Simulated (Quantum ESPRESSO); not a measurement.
# Grüneisen parameters and expansion of KF (Fm-3m)

Wanted: mode Grüneisen parameters of KF and a free-energy fit over volumes.

Experimental results on record:
- volume expansion coefficient 104.4 1e-6/K and heat capacity C_P per formula unit 49 J/mol/K near room temperature (given in “High-Throughput Prediction of Finite-Temperature Properties using the Quasi-Harmonic Approximation”, 2016, arXiv:1603.06924)
- volume expansion coefficient 95.1 1e-6/K near room temperature (given in “Descriptors for thermal expansion in solids”, 2017, arXiv:1701.03966)

Program: Quantum ESPRESSO 7.5. Level of theory: DFT PBE+D3(BJ), scalar-relativistic, plane waves, GBRV ultrasoft pseudopotentials. Results are calculated unless marked as measured.

### 1. Starting point

The structure is cubic, space group Fm-3m (No. 225). The conventional cell has a = 5.344 Å, b = 5.344 Å, c = 5.344 Å, α = 90.00°, β = 90.00°, γ = 90.00°. Nearest to K lie 6 F at 2.67 Å. Nearest to F lie 6 K at 2.67 Å. Farther neighbours and most contacts between anions are not listed.

### 2. Probe on a coarse mesh

Before spending time, one coarse run tells the gap and the pressure of the starting cell.

The input, probe.in:

```
 &control
    calculation='scf',
    prefix='x',
    outdir='./tmp',
    pseudo_dir='./pseudo',
    tprnfor=.true.,
    tstress=.true.,
    verbosity='high',
 /
 &system
    ibrav=0,
    nat=2,
    ntyp=2,
    ecutwfc=45.0,
    ecutrho=270.0,
    occupations='smearing',
    smearing='gaussian',
    degauss=0.01,
    vdw_corr='grimme-d3',
    dftd3_version=4,
    dftd3_threebody=.false.,
 /
 &electrons
    conv_thr=1.0d-07,
    mixing_beta=0.7,
    electron_maxstep=100,
 /
ATOMIC_SPECIES
 K      39.0983  K.upf
 F      18.9984  F.upf
CELL_PARAMETERS angstrom
     0.000000000    2.671850000    2.671850000
     2.671850000    0.000000000    2.671850000
     2.671850000    2.671850000    0.000000000
ATOMIC_POSITIONS crystal
 K      0.000000000   0.000000000   0.000000000
 F      0.500000000   0.500000000   0.500000000
K_POINTS automatic
 6 6 6 0 0 0
```

On the command line:

```bash
$ OMP_NUM_THREADS=1 mpirun -n 4 pw.x -nk 4 -in probe.in > probe.out
```

Output:

```text
Program PWSCF v.7.5

     This program is part of the open-source Quantum ESPRESSO suite
     for quantum simulation of materials; please cite
         "P. Giannozzi et al., J. Phys.:Condens. Matter 21 395502 (2009);
         "P. Giannozzi et al., J. Phys.:Condens. Matter 29 465901 (2017);
         "P. Giannozzi et al., J. Chem. Phys. 152 154105 (2020);
     in publications or presentations arising from this work. More details at

     Message from routine setup:
     using ibrav=0 with symmetry is DISCOURAGED, use correct ibrav instead

     G-vector sticks info
     --------------------
     sticks:   dense  smooth     PW     G-vecs:    dense   smooth      PW
     Sum         955     637    199                19339    10489    1837

     Using Slab Decomposition

     bravais-lattice index     =            0
     lattice parameter (alat)  =       7.1405  a.u.
     unit-cell volume          =     257.4322 (a.u.)^3
     number of atoms/cell      =            2
     number of atomic types    =            2
     number of electrons       =        16.00
     number of Kohn-Sham states=           12
     kinetic-energy cutoff     =      45.0000  Ry
     charge density cutoff     =     270.0000  Ry
     scf convergence threshold =      1.0E-07
     mixing beta               =       0.7000
     number of iterations used =            8  plain     mixing
     Exchange-correlation=  SLA  PW   PBX  PBC
                           (   1   4   3   4   0   0   0)

     celldm(1)=   7.140456  celldm(2)=   0.000000  celldm(3)=   0.000000
     celldm(4)=   0.000000  celldm(5)=   0.000000  celldm(6)=   0.000000

     crystal axes: (cart. coord. in units of alat)
               a(1) = (   0.000000   0.707107   0.707107 )
               a(2) = (   0.707107   0.000000   0.707107 )
               a(3) = (   0.707107   0.707107   0.000000 )

     reciprocal axes: (cart. coord. in units 2 pi/alat)
               b(1) = ( -0.707107  0.707107  0.707107 )
               b(2) = (  0.707107 -0.707107  0.707107 )
               b(3) = (  0.707107  0.707107 -0.707107 )

     PseudoPot. # 1 for K  read from file:
     ./pseudo/K.upf
     Pseudo is Ultrasoft + core correction, Zval =  9.0
     Using radial grid of  841 points,  6 beta functions with:
                l(1) =   0
                l(2) =   0
                l(3) =   1
                l(4) =   1
                l(5) =   2
                l(6) =   2
     Q(r) pseudized with  6 coefficients,  rinner =    1.500   1.500   1.500
                                                       1.500   1.500

     PseudoPot. # 2 for F  read from file:
     ./pseudo/F.upf
     Pseudo is Ultrasoft, Zval =  7.0
     Using radial grid of  799 points,  4 beta functions with:
                l(1) =   0
                l(2) =   0
                l(3) =   1
                l(4) =   1
     Q(r) pseudized with  8 coefficients,  rinner =    0.950   0.950   0.950

     atomic species   valence    mass     pseudopotential
     K                 9.00    39.09830     K ( 1.00)
     F                 7.00    18.99840     F ( 1.00)

     48 Sym. Ops., with inversion, found

                                    s                        frac. trans.

      isym =  1     identity

 cryst.   s( 1) = (     1          0          0      )
                  (     0          1          0      )
                  (     0          0          1      )

 cart.    s( 1) = (  1.0000000 -0.0000000  0.0000000 )
                  ( -0.0000000  1.0000000  0.0000000 )
                  ( -0.0000000  0.0000000  1.0000000 )

      isym =  2     180 deg rotation - cart. axis [0,0,1]

 cryst.   s( 2) = (     0          1         -1      )
                  (     1          0         -1      )
                  (     0          0         -1      )

 cart.    s( 2) = ( -1.0000000  0.0000000  0.0000000 )
                  (  0.0000000 -1.0000000  0.0000000 )
                  (  0.0000000 -0.0000000  1.0000000 )

      isym =  3     180 deg rotation - cart. axis [0,1,0]

 cryst.   s( 3) = (     0         -1          1      )
                  (     0         -1          0      )
                  (     1         -1          0      )

 cart.    s( 3) = ( -1.0000000 -0.0000000 -0.0000000 )
                  (  0.0000000  1.0000000 -0.0000000 )
                  (  0.0000000  0.0000000 -1.0000000 )

      isym =  4     180 deg rotation - cart. axis [1,0,0]

 cryst.   s( 4) = (    -1          0          0      )
                  (    -1          0          1      )
                  (    -1          1          0      )

 cart.    s( 4) = (  1.0000000  0.0000000 -0.0000000 )
                  ( -0.0000000 -1.0000000 -0.0000000 )
                  ( -0.0000000 -0.0000000 -1.0000000 )

      isym =  5     180 deg rotation - cart. axis [1,1,0]

 cryst.   s( 5) = (    -1          0          1      )
[...]
cart.    s( 5) = ( -0.0000000  1.0000000 -0.0000000 )
[...]
isym =  6     180 deg rotation - cart. axis [1,-1,0]

 cryst.   s( 6) = (     0         -1          0      )
[...]
cart.    s( 6) = (  0.0000000 -1.0000000 -0.0000000 )
[...]
isym =  7      90 deg rotation - cart. axis [0,0,-1]

 cryst.   s( 7) = (     0          1          0      )
[...]
cart.    s( 7) = (  0.0000000  1.0000000  0.0000000 )
[...]
isym =  8      90 deg rotation - cart. axis [0,0,1]

 cryst.   s( 8) = (     1          0         -1      )
[...]
cart.    s( 8) = ( -0.0000000 -1.0000000  0.0000000 )
[...]
isym =  9     180 deg rotation - cart. axis [1,0,1]

 cryst.   s( 9) = (    -1          1          0      )
[...]
cart.    s( 9) = (  0.0000000  0.0000000  1.0000000 )
[...]
isym = 10     180 deg rotation - cart. axis [-1,0,1]

 cryst.   s(10) = (     0          0         -1      )
[...]
cart.    s(10) = ( -0.0000000  0.0000000 -1.0000000 )
[...]
isym = 11      90 deg rotation - cart. axis [0,1,0]

 cryst.   s(11) = (     0          0          1      )
[...]
cart.    s(11) = ( -0.0000000 -0.0000000  1.0000000 )
[...]
isym = 12      90 deg rotation - cart. axis [0,-1,0]

 cryst.   s(12) = (     1         -1          0      )
[...]
cart.    s(12) = (  0.0000000 -0.0000000 -1.0000000 )
[...]
isym = 13     180 deg rotation - cart. axis [0,1,1]

[...]
8.6038  11.3346  12.8864  12.8866

     occupation numbers
     1.0000   1.0000   1.0000   1.0000   1.0000   1.0000   1.0000   1.0000
     0.0000   0.0000   0.0000   0.0000

          k = 0.3536 0.1179-0.1179 (  1315 PWs)   bands (ev):

   -24.5534 -17.1889  -8.0630  -7.9572  -7.9505   0.9853   1.3417   1.3874
     9.8462  10.9605  13.3935  13.5761

     occupation numbers
     1.0000   1.0000   1.0000   1.0000   1.0000   1.0000   1.0000   1.0000
     0.0000   0.0000   0.0000   0.0000

          k =-0.2357-0.4714 0.4714 (  1310 PWs)   bands (ev):

   -24.5222 -17.2121  -8.1681  -8.0013  -7.9500   0.8964   1.2097   1.2378
    10.7379  11.6123  13.3670  13.9070

     occupation numbers
     1.0000   1.0000   1.0000   1.0000   1.0000   1.0000   1.0000   1.0000
     0.0000   0.0000   0.0000   0.0000

          k =-0.1179-0.3536 0.3536 (  1315 PWs)   bands (ev):

   -24.5295 -17.2108  -8.1308  -8.0196  -7.9072   0.8639   1.1803   1.3146
    10.6216  11.5363  13.3019  13.7067

     occupation numbers
     1.0000   1.0000   1.0000   1.0000   1.0000   1.0000   1.0000   1.0000
     0.0000   0.0000   0.0000   0.0000

          k = 0.0000-0.2357 0.2357 (  1327 PWs)   bands (ev):

[...]
occupation numbers
[...]
k = 0.4714 0.0000-0.0000 (  1299 PWs)   bands (ev):

[...]
occupation numbers
[...]
k =-0.1179-0.5893 0.5893 (  1314 PWs)   bands (ev):

[...]
occupation numbers
[...]
k =-0.0000-0.4714 0.4714 (  1316 PWs)   bands (ev):

[...]
occupation numbers
[...]
k =-0.7071 0.0000 0.0000 (  1298 PWs)   bands (ev):

   -24.5067 -17.1595  -8.4251  -8.0793  -8.0793   1.3009   1.4549   1.4549
     9.7300  11.8259  13.3147  15.0413

     occupation numbers
     1.0000   1.0000   1.0000   1.0000   1.0000   1.0000   1.0000   1.0000
     0.0000   0.0000   0.0000   0.0000

          k =-0.2357-0.4714 0.7071 (  1314 PWs)   bands (ev):

   -24.5244 -17.1933  -8.1625  -8.1063  -7.9496   1.0157   1.2408   1.3990
    10.7998  10.9096  13.1979  14.3917

     occupation numbers
     1.0000   1.0000   1.0000   1.0000   1.0000   1.0000   1.0000   1.0000
     0.0000   0.0000   0.0000   0.0000

          k =-0.1179-0.3536 0.5893 (  1302 PWs)   bands (ev):

   -24.5098 -17.1954  -8.2195  -8.1706  -7.9510   1.0353   1.2821   1.3023
    11.0871  11.4183  12.9455  14.6511

     occupation numbers
     1.0000   1.0000   1.0000   1.0000   1.0000   1.0000   1.0000   1.0000
     0.0000   0.0000   0.0000   0.0000

          k =-0.7071 0.2357 0.0000 (  1312 PWs)   bands (ev):

   -24.5046 -17.1778  -8.3403  -8.1675  -7.9875   1.1927   1.3183   1.3927
    10.4690  12.1348  12.4568  14.9680

     occupation numbers
     1.0000   1.0000   1.0000   1.0000   1.0000   1.0000   1.0000   1.0000
     0.0000   0.0000   0.0000   0.0000

     the Fermi energy is     5.8058 ev

!    total energy              =    -105.87150944 Ry
     estimated scf accuracy    <       0.00000002 Ry
     smearing contrib. (-TS)   =      -0.00000000 Ry
     internal energy E=F+TS    =    -105.87150944 Ry

     The total energy is F=E-TS. E is the sum of the following terms:
     one-electron contribution =     -43.86660220 Ry
     hartree contribution      =      29.20289020 Ry
     xc contribution           =     -18.56332601 Ry
     ewald contribution        =     -72.62121304 Ry
     DFT-D3 Dispersion         =      -0.02325840 Ry

     convergence has been achieved in   7 iterations

     Forces acting on atoms (cartesian axes, Ry/au):

     atom    1 type  1   force =    -0.00000000   -0.00000000    0.00000000
     atom    2 type  2   force =    -0.00000000   -0.00000000    0.00000000
     The non-local contrib.  to forces
     atom    1 type  1   force =    -0.00000000    0.00000000    0.00000000
     atom    2 type  2   force =     0.00000000   -0.00000000    0.00000000
     The ionic contribution  to forces
     atom    1 type  1   force =     0.00000000    0.00000000    0.00000000
     atom    2 type  2   force =     0.00000000   -0.00000000    0.00000000
     The local contribution  to forces
     atom    1 type  1   force =     0.00000000    0.00000000    0.00000000
     atom    2 type  2   force =    -0.00000000   -0.00000000   -0.00000000
     The core correction contribution to forces
     atom    1 type  1   force =    -0.00000000   -0.00000000    0.00000000
     atom    2 type  2   force =     0.00000000    0.00000000    0.00000000
     The Hubbard contrib.    to forces
     atom    1 type  1   force =     0.00000000    0.00000000    0.00000000
     atom    2 type  2   force =     0.00000000    0.00000000    0.00000000
     The SCF correction term to forces
     atom    1 type  1   force =     0.00000000   -0.00000000   -0.00000000
     atom    2 type  2   force =    -0.00000000   -0.00000000    0.00000000

     DFT-D3 dispersion contribution to forces:
     atom    1 type  1   force =    -0.00000000   -0.00000000   -0.00000000
     atom    2 type  2   force =     0.00000000    0.00000000    0.00000000

     Total force =     0.000000     Total SCF correction =     0.000000

     DFT-D3 dispersion Force =     0.000000

     Computing stress (Cartesian axis) and pressure

          total   stress  (Ry/bohr**3)                   (kbar)     P=       -2.27
  -0.00001545   0.00000000   0.00000000           -2.27        0.00        0.00
   0.00000000  -0.00001545   0.00000000            0.00       -2.27        0.00
   0.00000000  -0.00000000  -0.00001545            0.00       -0.00       -2.27

     kinetic stress (kbar)  13893.94     -0.00     -0.00
                               -0.00  13893.94     -0.00
                               -0.00     -0.00  13893.94

     local   stress (kbar)  -6773.35     -0.00      0.00
                               -0.00  -6773.35     -0.00
                                0.00     -0.00  -6773.35

     nonloc. stress (kbar)   4509.95     -0.00      0.00
                                0.00   4509.95     -0.00
                               -0.00     -0.00   4509.95

     hartree stress (kbar)   5562.49      0.00      0.00
                                0.00   5562.49      0.00
                                0.00      0.00   5562.49

     exc-cor stress (kbar)  -3111.21     -0.00      0.00
                               -0.00  -3111.21      0.00
                                0.00      0.00  -3111.21

     corecor stress (kbar)   -238.11      0.00     -0.00
                                0.00   -238.11     -0.00
                               -0.00     -0.00   -238.11

     ewald   stress (kbar) -13832.70     -0.00      0.00
                               -0.00 -13832.70      0.00
                                0.00      0.00 -13832.70

     hubbard stress (kbar)      0.00      0.00      0.00
                                0.00      0.00      0.00
                                0.00      0.00      0.00

     DFT-D   stress (kbar)    -13.27     -0.00      0.00
[...]
XDM     stress (kbar)      0.00      0.00      0.00
[...]
dft-nl  stress (kbar)      0.00      0.00      0.00
                                0.00      0.00      0.00
                                0.00      0.00      0.00

     TS-vdW  stress (kbar)      0.00      0.00      0.00
                                0.00      0.00      0.00
                                0.00      0.00      0.00

     MDB     stress (kbar)      0.00      0.00      0.00
                                0.00      0.00      0.00
                                0.00      0.00      0.00

     3D-RISM stress (kbar)      0.00      0.00      0.00
                                0.00      0.00      0.00
                                0.00      0.00      0.00

     Writing all to output data dir ./tmp/x.save/ :
     XML data file, charge density, pseudopotentials, collected wavefunctions

   JOB DONE.
```

It took 2.8 s on 4 MPI ranks of Intel Xeon Platinum 8375C at 2.90GHz (Ice Lake), shared host.

This step gave:

```yaml
volume_per_atom: 19.07 Å³
pressure: -0.227 GPa
gap_on_the_k_mesh: 6.174 eV
```

The start is under -0.23 GPa at this level and looks like an insulator or semiconductor on this mesh.

(Continued in part 2 of 8.)

[Logs are printed without paths, hosts, clocks, repeated set-up lines and the standing remarks that a program may print on its own settings, such as how far it seeks lower states.]

[Hosts, paths, dates, database ids (printed as entryN), source tags and the programs' standing remarks are cut or masked in the printed files.]

[A step with changed settings may run another functional than the one named; its input shows which.]

[Of the runs on displaced cells, only some may be shown.]
